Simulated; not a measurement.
# N_O in HfO2 (P2_1/c), charge 0

One charge state (0) of a substitutional impurity in HfO2 (P2_1/c), run in a cell of 96 host atoms with 1 O taken out and 1 N put in.

Main program and level: unnamed code; plane-wave PAW DFT, r2SCAN; relaxation and single points of a defect supercell.

### 1. Starting point

The cell holds 96 atoms: 32 Hf, 63 O and 1 N. Its edges and angles: a = 10.229 Å, b = 10.363 Å, c = 10.593 Å, α = 90.0°, β = 99.5°, γ = 90.0°. It derives from HfO2 (space group P2_1/c). Nearest the centre at fractional (0.535, 0.583, 0.422): N84 at 0.00 Å, Hf73 at 2.04 Å, Hf2 at 2.05 Å, Hf88 at 2.14 Å, O91 at 2.53 Å, O22 at 2.57 Å, O93 at 2.79 Å, O81 at 2.79 Å.

Known beforehand: the electronic dielectric constant, principal values (4.69, 5.07, 5.10), and the static one, principal values (14.94, 18.84, 20.97), from a response run on this crystal (DFPT, PBEsol) at that run's own cell.

The cell's shortest repeat is 10.2 Å.

The total moment is held at 1 μB.

### 2. Relaxing the atoms, r2SCAN

Each atom starts 0.05 Å or so off its site in a random direction. Forces are taken at one point at (¼, ¼, ¼). The electron count is odd, so at least one spin is unpaired; this run locks the moment at 1 μB.

File q0_M1.relax/input.yaml:

```yaml
crystal:
  lattice:
    - [10.2294522, 0.0, 0.00878038]
    - [0.0, 10.36262891, 0.0]
    - [-1.75043947, 0.0, 10.44767384]
  atoms:
    - { symbol: Hf, position: [0.13808868, 0.22908634, 0.35413073] }
    - { symbol: Hf, position: [0.36191132, 0.47908634, 0.39586927] }
    - { symbol: Hf, position: [0.36191132, 0.27091366, 0.14586927] }
    - { symbol: Hf, position: [0.13808868, 0.02091366, 0.10413073] }
    - { symbol: O, position: [0.22399851, 0.37118579, 0.48921099] }
    - { symbol: O, position: [0.27600149, 0.12118579, 0.26078901] }
    - { symbol: O, position: [0.27600149, 0.12881421, 0.01078901] }
    - { symbol: O, position: [0.22399851, 0.37881421, 0.23921099] }
    - { symbol: O, position: [0.03497133, 0.16673775, 0.17213158] }
    - { symbol: O, position: [0.46502867, 0.41673775, 0.07786842] }
    - { symbol: O, position: [0.46502867, 0.33326225, 0.32786842] }
    - { symbol: O, position: [0.03497133, 0.08326225, 0.42213158] }
    - { symbol: Hf, position: [0.13808868, 0.22908634, 0.85413073] }
    - { symbol: Hf, position: [0.36191132, 0.47908634, 0.89586927] }
    - { symbol: Hf, position: [0.36191132, 0.27091366, 0.64586927] }
    - { symbol: Hf, position: [0.13808868, 0.02091366, 0.60413073] }
    - { symbol: O, position: [0.22399851, 0.37118579, 0.98921099] }
    - { symbol: O, position: [0.27600149, 0.12118579, 0.76078901] }
    - { symbol: O, position: [0.27600149, 0.12881421, 0.51078901] }
    - { symbol: O, position: [0.22399851, 0.37881421, 0.73921099] }
    - { symbol: O, position: [0.03497133, 0.16673775, 0.67213158] }
    - { symbol: O, position: [0.46502867, 0.41673775, 0.57786842] }
    - { symbol: O, position: [0.46502867, 0.33326225, 0.82786842] }
    - { symbol: O, position: [0.03497133, 0.08326225, 0.92213158] }
    - { symbol: Hf, position: [0.13808868, 0.72908634, 0.35413073] }
    - { symbol: Hf, position: [0.36191132, 0.97908634, 0.39586927] }
    - { symbol: Hf, position: [0.36191132, 0.77091366, 0.14586927] }
    - { symbol: Hf, position: [0.13808868, 0.52091366, 0.10413073] }
    - { symbol: O, position: [0.22399851, 0.87118579, 0.48921099] }
    - { symbol: O, position: [0.27600149, 0.62118579, 0.26078901] }
    - { symbol: O, position: [0.27600149, 0.62881421, 0.01078901] }
    - { symbol: O, position: [0.22399851, 0.87881421, 0.23921099] }
    - { symbol: O, position: [0.03497133, 0.66673775, 0.17213158] }
    - { symbol: O, position: [0.46502867, 0.91673775, 0.07786842] }
    - { symbol: O, position: [0.46502867, 0.83326225, 0.32786842] }
    - { symbol: O, position: [0.03497133, 0.58326225, 0.42213158] }
    - { symbol: Hf, position: [0.13808868, 0.72908634, 0.85413073] }
    - { symbol: Hf, position: [0.36191132, 0.97908634, 0.89586927] }
    - { symbol: Hf, position: [0.36191132, 0.77091366, 0.64586927] }
    - { symbol: Hf, position: [0.13808868, 0.52091366, 0.60413073] }
    - { symbol: O, position: [0.22399851, 0.87118579, 0.98921099] }
    - { symbol: O, position: [0.27600149, 0.62118579, 0.76078901] }
    - { symbol: O, position: [0.27600149, 0.62881421, 0.51078901] }
    - { symbol: O, position: [0.22399851, 0.87881421, 0.73921099] }
    - { symbol: O, position: [0.03497133, 0.66673775, 0.67213158] }
    - { symbol: O, position: [0.46502867, 0.91673775, 0.57786842] }
[... 2 lines left out ...]
    - { symbol: Hf, position: [0.63808868, 0.22908634, 0.35413073] }
    - { symbol: Hf, position: [0.86191132, 0.47908634, 0.39586927] }
    - { symbol: Hf, position: [0.86191132, 0.27091366, 0.14586927] }
    - { symbol: Hf, position: [0.63808868, 0.02091366, 0.10413073] }
[... 8 lines left out ...]
    - { symbol: Hf, position: [0.63808868, 0.22908634, 0.85413073] }
    - { symbol: Hf, position: [0.86191132, 0.47908634, 0.89586927] }
    - { symbol: Hf, position: [0.86191132, 0.27091366, 0.64586927] }
    - { symbol: Hf, position: [0.63808868, 0.02091366, 0.60413073] }
[... 8 lines left out ...]
    - { symbol: Hf, position: [0.63808868, 0.72908634, 0.35413073] }
    - { symbol: Hf, position: [0.86191132, 0.97908634, 0.39586927] }
    - { symbol: Hf, position: [0.86191132, 0.77091366, 0.14586927] }
    - { symbol: Hf, position: [0.63808868, 0.52091366, 0.10413073] }
[... 7 lines left out ...]
    - { symbol: "N", position: [0.53497133, 0.58326225, 0.42213158] }
    - { symbol: Hf, position: [0.63808868, 0.72908634, 0.85413073] }
    - { symbol: Hf, position: [0.86191132, 0.97908634, 0.89586927] }
    - { symbol: Hf, position: [0.86191132, 0.77091366, 0.64586927] }
    - { symbol: Hf, position: [0.63808868, 0.52091366, 0.60413073] }
    - { symbol: O, position: [0.72399851, 0.87118579, 0.98921099] }
    - { symbol: O, position: [0.77600149, 0.62118579, 0.76078901] }
    - { symbol: O, position: [0.77600149, 0.62881421, 0.51078901] }
    - { symbol: O, position: [0.72399851, 0.87881421, 0.73921099] }
    - { symbol: O, position: [0.53497133, 0.66673775, 0.67213158] }
    - { symbol: O, position: [0.96502867, 0.91673775, 0.57786842] }
    - { symbol: O, position: [0.96502867, 0.83326225, 0.82786842] }
    - { symbol: O, position: [0.53497133, 0.58326225, 0.92213158] }
  host:
    repeats: [2, 2, 2]
    atoms:
      - { symbol: Hf, position: [0.27617736, 0.45817268, 0.70826145] }
      - { symbol: Hf, position: [0.72382264, 0.95817268, 0.79173855] }
      # ... 10 more atoms of the perfect host
basis:
  ecutwfc: 500
  xc_grid: 2
hamiltonian:
  xc: r2scan
  pseudopotentials: { kind: paw, paw: { folder: soft_1 } }
kpoints:
  mp_grid: { grid: [1, 1, 1], shift: [0.25, 0.25, 0.25] }
magnetization:
  spin_polarized: true
  initial_magnetization: 1
  spin_locking: { lock_magnetization: hard }
scf:
  occupations: { method: fixed }
  max_iter: 80
output:
  forces: true
  charged_corrections:
    epsilon: [[5.04, 0.0, 0.14], [0.0, 5.07, 0.0], [0.14, 0.0, 4.75]]
    static_epsilon: [[20.65, 0.0, 1.35], [0.0, 18.84, 0.0], [1.35, 0.0, 15.26]]
    defect_position: [0.534971, 0.583262, 0.422132]
relax:
  f_tol: 0.02
  max_steps: 80
  random_displacement: { amplitude: 0.05, seed: 2919 }
checkpoint:
  write: "../q0_M1.relax.run"
  compress: false
  write_wavefunctions: true
  write_every: 100000
```

Run with:

```
dft run input.yaml --threads 6 --pin off --max-ram 37683MiB --backend cuda --events-out ev --progress --plain --runs-dir out
```

Numbers of over 12 decimals in the logs are rounded to 6 here.

The log of the run:

```text
[... repeated set-up lines and file paths are left out, and long positions are rounded to six places ...]
Warning: This run holds its total moment fixed (magnetization.spin_locking.lock_magnetization: hard) and mixes its density by anderson or broyden (scf.mixing.algorithm, typed or taken by auto). [...]
Engine: dft, x86_64-unknown-linux-gnu
Pseudopotentials: kind: paw
Pseudopotential: Hf, paw, valence charge 26, recommended cutoff 500 eV (meta_gga), soft_1/Hf.paw
Pseudopotential: O, paw, valence charge 6, recommended cutoff 500 eV (meta_gga), soft_1/O.paw
Pseudopotential: N, paw, valence charge 5, recommended cutoff 500 eV (meta_gga), soft_1/N.paw
Functional definition: r2SCAN
  parameter k0 = 0.174
  parameter k1 = 0.065
  parameter a1 = 4.9479
  exchange = r2scan_x(k0 = k0, k1 = k1, a1 = a1)
  correlation = r2scan_c
device memory: the entry about to start is reckoned to put 11.5 GiB on a device that reports 65.7 GiB free
GPU FFT provider: cuFFT
GPU libraries: cuBLAS 13.8.2, cuFFT 12.4.0, cuSOLVER 12.3.4
Crystal: 96 atoms, lattice volume = 1107.655 Å³
Basis set: ecut = 500 eV, 28081 PW (Γ), exchange–correlation on 150×160×160 points (8 copies of the dense FFT grid, shifted against one another)
Bands: 730, of which v1, the nominal top of the filled ones, is band 608 counted from 1 (607 counted from 0)
Symmetry: 1 space group operations
k-points: 1
Non-local potential: Hf, projectors of the file, l = 0: 3, l = 1: 2, l = 2: 2, l = 3: 3
Non-local potential: O, projectors of the file, l = 0: 2, l = 1: 2, l = 2: 1
Non-local potential: N, projectors of the file, l = 0: 2, l = 1: 2, l = 2: 1
PAW form: soft (Blöchl's): semilocal exchange-correlation on the pseudo side does not see the compensation charge
PAW frozen core: Hf, regenerated for the run's functional (the file was generated under x = pbe(κ = 0.804, μ = 0.219515), c = pbe(β = 0.066725))
PAW frozen core: O, regenerated for the run's functional (the file was generated under x = pbe(κ = 0.804, μ = 0.219515), c = pbe(β = 0.066725))
PAW frozen core: N, regenerated for the run's functional (the file was generated under x = pbe(κ = 0.804, μ = 0.219515), c = pbe(β = 0.066725))
PAW one-centre angular grid: Hf, 974 points (default); XC on 224 Gauss nodes
PAW one-centre angular grid: O, 302 points (default); XC on 160 Gauss nodes
PAW one-centre angular grid: N, 302 points (default); XC on 160 Gauss nodes
Initial density: superposition of atomic densities (chi_scale 0.1, normalization cell, long waves kept (reshape's long-wave potential 0.24 eV rms))
Starting moments: Σ|m| = 1 μB on 96 of 96 sites
Initial wavefunctions: pseudopotential atomic-orbital guess
GPU buffer pool allocated for 480000 grid points (all kernels)
GPU transforms: local potential: pruned to the plane-wave sphere, on 75×75×80; band sums: pruned to the plane-wave sphere, on 75×80×80
Functional: x = r2scan, c = r2scan; τ floored in thin density (d = 2e-4 eV/Å³)
SCF iter   1: F=—  HF=-539893.751299 eV  |F-HF|=—  |Δ(HF+E_count)|=         —  Δρ=4.75e-2 (↑4.60e-2 ↓4.75e-2)  dr2=9.45e1  dr2_τ=1.51e0  dr2_m=9.94e-2  M=1.000 μB ∫|m|=1.098 μB  β_m=1.20  ethr=3.10e-3  ⟨swp⟩=4.0  Hψ=3933  notcnv=0  defer=232
preconditioner: auto → Resta (q_TF=auto, 2.771 Å⁻¹)  ε∞=4.6  [insulator: Δε(μ)=0.194 eV  Ē_g=20.022 eV  n_scr=414 (ndim 8)  ℏωp=37.9 eV  f_vac=0.008  ε∞_Penn≈4.6]
spin=Collinear: Resta preconditioning applied to the charge; magnetization (m = ρ↑ − ρ↓) channel mixes plain (no charge-response kernel on spin).
SCF iter   2: F=—  HF=-539882.614790 eV  |F-HF|=—  |Δ(HF+E_count)|=    1.11e1  Δρ=3.18e-2 (↑3.15e-2 ↓3.18e-2)  dr2=3.79e1  dr2_τ=5.31e-1  dr2_m=2.42e-1  M=1.000 μB ∫|m|=1.331 μB  β_m=1.20  ethr=3.10e-3  ⟨swp⟩=2.5  Hψ=2469  notcnv=0  defer=234  κ⁻¹=1.0e0(r=1)
SCF iter   3: F=—  HF=-539880.647092 eV  |F-HF|=—  |Δ(HF+E_count)|=    1.97e0  Δρ=1.88e-2 (↑1.80e-2 ↓1.88e-2)  dr2=1.25e1  dr2_τ=1.99e-1  dr2_m=1.35e-1  M=1.000 μB ∫|m|=1.387 μB  β_m=1.20  ethr=3.10e-3  ⟨swp⟩=2.5  Hψ=2452  notcnv=0  defer=232  κ⁻¹=1.8e-1(r=2)
SCF iter   4: F=—  HF=-539879.905536 eV  |F-HF|=—  |Δ(HF+E_count)|=   7.42e-1  Δρ=9.25e-3 (↑9.25e-3 ↓8.56e-3)  dr2=3.30e0  dr2_τ=6.36e-2  dr2_m=3.39e-2  M=1.000 μB ∫|m|=1.215 μB  β_m=1.20  ethr=1.03e-3  ⟨swp⟩=2.5  Hψ=2268  notcnv=0  defer=237  κ⁻¹=6.8e-2(r=3)
SCF iter   5: F=—  HF=-539879.893232 eV  |F-HF|=—  |Δ(HF+E_count)|=   1.23e-2  Δρ=4.16e-3 (↑4.12e-3 ↓4.16e-3)  dr2=5.48e-1  dr2_τ=1.04e-2  dr2_m=2.89e-3  M=1.000 μB ∫|m|=1.157 μB  β_m=1.20  ethr=2.72e-4  ⟨swp⟩=2.5  Hψ=2645  notcnv=0  defer=240  κ⁻¹=9.7e-3(r=4)
SCF iter   6: F=—  HF=-539880.054390 eV  |F-HF|=—  |Δ(HF+E_count)|=   1.61e-1  Δρ=2.95e-3 (↑2.93e-3 ↓2.95e-3)  dr2=2.79e-1  dr2_τ=4.59e-3  dr2_m=5.83e-4  M=1.000 μB ∫|m|=1.148 μB  β_m=1.20  ethr=4.51e-5  ⟨swp⟩=2.5  Hψ=2066  notcnv=0  defer=241  κ⁻¹=1.4e-3(r=5)
SCF iter   7: F=—  HF=-539880.139322 eV  |F-HF|=—  |Δ(HF+E_count)|=   8.49e-2  Δρ=9.10e-4 (↑9.10e-4 ↓9.05e-4)  dr2=2.87e-2  dr2_τ=4.46e-4  dr2_m=5.73e-4  M=1.000 μB ∫|m|=1.145 μB  β_m=1.20  ethr=2.29e-5  ⟨swp⟩=3.0  Hψ=2451  notcnv=0  defer=241  κ⁻¹=2.7e-4(r=6)
[...]
relax step   3: F+E_penalty+E_count = -539882.35533998 eV  Δ(F+E_penalty+E_count) = -8.036e-1 eV  max|allowed force component| = 3.644e-1 eV/Å  Δτ_max = 0.1353 Å  (9 SCF iters, dr2 threshold 5.68e-5 eV, accepted)
relax step   4: F+E_penalty+E_count = -539882.39450301 eV  Δ(F+E_penalty+E_count) = -3.916e-2 eV  max|allowed force component| = 1.128e-1 eV/Å  Δτ_max = 0.0727 Å  (8 SCF iters, dr2 threshold 1.94e-5 eV, accepted)
relax step   5: F+E_penalty+E_count = -539882.39833538 eV  Δ(F+E_penalty+E_count) = -3.832e-3 eV  max|allowed force component| = 1.260e-1 eV/Å  Δτ_max = 0.0100 Å  (8 SCF iters, dr2 threshold 1.22e-6 eV, accepted)
relax step   6: F+E_penalty+E_count = -539882.39952718 eV  Δ(F+E_penalty+E_count) = -1.192e-3 eV  max|allowed force component| = 1.875e-2 eV/Å  Δτ_max = 0.0092 Å  (7 SCF iters, dr2 threshold 1.52e-6 eV, accepted)
[...]
relax step   7: F+E_penalty+E_count = -539882.39952727 eV  Δ(F+E_penalty+E_count) = -8.929e-8 eV  max|allowed force component| = 1.899e-2 eV/Å  Δτ_max = 0.0000 Å  (3 SCF iters, accepted)
NSCF: frozen V_eff on 1 k-points
the band table was solved once a step of the walk had ended and its energy, with any forces and stress, was formed, with the checks that follow a solve (6142 applications of the Hamiltonian). They found nothing against the state; [...]
iter 1 solved again at ethr=6.92e-12 eV; its pass at ethr=3.10e-3 eV (dr2=8.41e-8 eV) is discarded
SCF iter   1: F=—  HF=-539882.399527 eV  |F-HF|=—  |Δ(HF+E_count)|=         —  Δρ=1.50e-6 (↑1.46e-6 ↓1.50e-6)  dr2=8.40e-8  dr2_τ=1.36e-9  dr2_m=9.66e-10  M=1.000 μB ∫|m|=1.145 μB  β_m=1.20  ethr=6.92e-12  ⟨swp⟩=2.0  Hψ=5267  notcnv=0
SCF iter   2: F=-539882.399527 eV  HF=-539882.399527 eV  |F-HF|=9.43e-9  |Δ(HF+E_count)|=   1.32e-8  Δρ=1.11e-6 (↑1.08e-6 ↓1.11e-6)  dr2=5.14e-8  dr2_τ=4.18e-10  dr2_m=1.00e-10  M=1.000 μB ∫|m|=1.145 μB  ethr=6.91e-12  ⟨swp⟩=3.0  Hψ=3898  notcnv=0
SCF 8 converged in 2 iterations: F = -539882.399527 eV  dr2 = 5.14e-8
NSCF: frozen V_eff on 1 k-points
the band table was solved once a step of the walk had ended and its energy, with any forces and stress, was formed, with the checks that follow a solve (4533 applications of the Hamiltonian). They found nothing against the state; [...]
SCF converged after 2 iterations
Stability not checked: this state was not tested for a lower state beside it, because the mixer in use, unlike msr1, does not test its closes by its own steps (another_mixer; see scf.mixing.algorithm and scf.lower_state_search)
Magnetization: 1.0000 μB (608.0000 up, 607.0000 down)
Absolute magnetization: 1.1492 μB (∫|ρ↑−ρ↓|, with the PAW one-centre terms)
Spin contamination: 0.0063 ħ² per cell (⟨S²⟩ above its minimum at these occupations)
Per-site moments (μB) at R_I (Å): [(-1.476748600491594e-5, 0.838459), (-0.00302492, 0.841187), (0.000345535, 0.843378), [... 93 left out ...]
Free energy (F): -539882.399527 eV
Harris-Foulkes:  -539882.399527 eV  (|F-HF|=9.43e-9)
Internal energy: -539882.399527 eV  (E = F + TS)
E sigma→0 (E₀):  -539882.399527 eV
Fermi energy:    13.028975 (↑ 12.769108, ↓ 13.028975) eV
--- Per-component energies (eV) ---
  E_band       = -2234.568929
  E_kinetic    = 23820.889306
  E_local      = -236606.470942  (includes V_loc(G=0)·N_el)
  E_nonlocal   = 5256.767535
  E_hartree    = 112505.595005
  E_xc         = -12619.579341
  E_vxc        = -15527.114289  (∫ρ·V_xc dr)
  E_paw        = -257669.580266  (= ΣΔE_a)
  E_vpaw       = -5048.295735  (= ΣTr[D̂ρ^β])
  E_aug_tail   = 0.019997  (compensation charges beyond the density's cutoff)
  E_vtau       = 858.441576  (kinetic-family band-sum trace: ∫τ·v_τ [+ j·A + Jᵃ·Aᵃ] dr)
  E_ewald      = -174578.288698
  E_core_change = 8.247876  (= ΣΔE_core)
  E_smearing   = -0.000000  (= −TS)
  E_closure    = 0.000000  (closes the sum)
  Σ components = -539882.399527   (vs F -539882.399527, Δ=0.00e0)
--- Forces (eV/Å), atoms counted from 1 ---
  atom   1  Hf    -0.00375699     0.00401082     0.00045800
  atom   2  Hf     0.00903586     0.01906380     0.00099962
  [... 8 atoms left out ...]
  atom  11  O      0.00278111    -0.00507069    -0.00259727
  [... 10 atoms left out ...]
  atom  22  O     -0.00096328    -0.00546478     0.00805721
  [... 12 atoms left out ...]
  atom  35  O     -0.00023927     0.00016355    -0.00254863
  [... 37 atoms left out ...]
  atom  73  Hf     0.00030205    -0.00004294    -0.00140731
  [... 7 atoms left out ...]
  atom  81  O     -0.00635770    -0.01157669     0.00923527
  [... 2 atoms left out ...]
  atom  84  N     -0.01453254     0.00034692    -0.01017268
  [... 3 atoms left out ...]
  atom  88  Hf     0.00058396     0.01442795    -0.01548155
  [... 2 atoms left out ...]
  atom  91  O     -0.00169939    -0.00209357     0.00493343
  [... 1 atom left out ...]
  atom  93  O     -0.00073800    -0.00409887     0.00089648
  [... 3 atoms left out ...]
  max |Σ_I F_I| component: 5.62e-3 eV/Å
--- Band table (eV) ---
  k-point 0 ↑: bands = ["-49.3854", "-49.3809", "-49.3774", "-49.3756", [... 722 left out ...] "21.8417", "21.8599", "21.8796", "21.9109"]
  k-point 0 ↓: bands = ["-49.3851", "-49.3802", "-49.3772", "-49.3754", [... 722 left out ...] "21.8491", "21.8636", "21.8882", "21.9336"]
--- Relaxed structure (7 steps of the walk, 7 accepted, 0 SCFs on fresh bases) ---
  F+E_penalty+E_count = -539882.39952727 eV   max|allowed force component| = 1.899e-2 eV/Å
  atoms:
    - { symbol: Hf, position: [0.137674, 0.228016, 0.354185] }
    - { symbol: Hf, position: [0.356568, 0.476073, 0.395818] }
    [... 8 atoms left out ...]
    - { symbol: O, position: [0.465236, 0.334257, 0.328820] }
    [... 10 atoms left out ...]
    - { symbol: O, position: [0.463192, 0.415656, 0.580514] }
    [... 12 atoms left out ...]
    - { symbol: O, position: [0.466141, 0.830893, 0.329822] }
    [... 37 atoms left out ...]
    - { symbol: Hf, position: [0.642865, 0.732391, 0.352585] }
    [... 7 atoms left out ...]
    - { symbol: O, position: [0.538926, 0.671752, 0.167064] }
    [... 2 atoms left out ...]
    - { symbol: N, position: [0.533456, 0.582529, 0.418411] }
    [... 3 atoms left out ...]
    - { symbol: Hf, position: [0.637359, 0.520337, 0.605053] }
    [... 2 atoms left out ...]
    - { symbol: O, position: [0.779503, 0.629368, 0.510506] }
    [... 1 atom left out ...]
    - { symbol: O, position: [0.535256, 0.668107, 0.669070] }
    [... 3 atoms left out ...]
```

Run time: 30 s. Hardware: 1 × NVIDIA H100 80GB HBM3 with 6 threads of AMD EPYC 7R13 (Zen 3), shared host; peak memory 4.3 GiB; 57 s of CPU time.

Relaxation path:

```csv
step,energy less that of the first step (eV),largest force component (eV/Å)
1,0.0000,1.7282
2,-1.4193,0.9530
3,-2.2230,0.3644
4,-2.2621,0.1128
5,-2.2660,0.1260
6,-2.2671,0.0187
7,-2.2671,0.0190
```

The atoms that moved most (Å, from the sites as typed, ahead of the random displacement, the mean shift of all atoms taken out):

```csv
atom,dx,dy,dz,length
O81,0.045,0.053,-0.053,0.087
Hf2,-0.059,-0.031,0.000,0.067
Hf73,0.047,0.035,-0.016,0.061
O5,-0.039,-0.027,0.022,0.053
N84,-0.013,-0.007,-0.039,0.041
O22,-0.028,-0.011,0.028,0.041
O96,0.018,-0.021,-0.030,0.040
O80,0.021,0.025,-0.014,0.036
```

The largest force component ends at 0.0190 eV/Å, within the tolerance of 0.02 eV/Å. The energy fell by 2.27 eV, counted from the randomly displaced start.

Neighbours of N84 at the end:

```csv
atom,distance (Å)
Hf2,2.099
Hf73,2.099
Hf88,2.182
O91,2.591
O22,2.619
O35,2.787
O11,2.791
O93,2.797
O81,2.828
```

[end of part 1 of 2]

[Logs are printed without paths, hosts, clocks, repeated set-up lines and the standing remarks that a program may print on its own settings, such as how far it seeks lower states.]

[Hosts, paths, dates, database ids (printed as entryN), source tags and the programs' standing remarks are cut or masked in the printed files.]

[A defect's name tells the site on which it was built; relaxed atoms can leave that site.]

[For some hosts the program warned that the k-mesh of the response run may be too coarse for force constants and the static dielectric constant; such warnings are not shown here.]
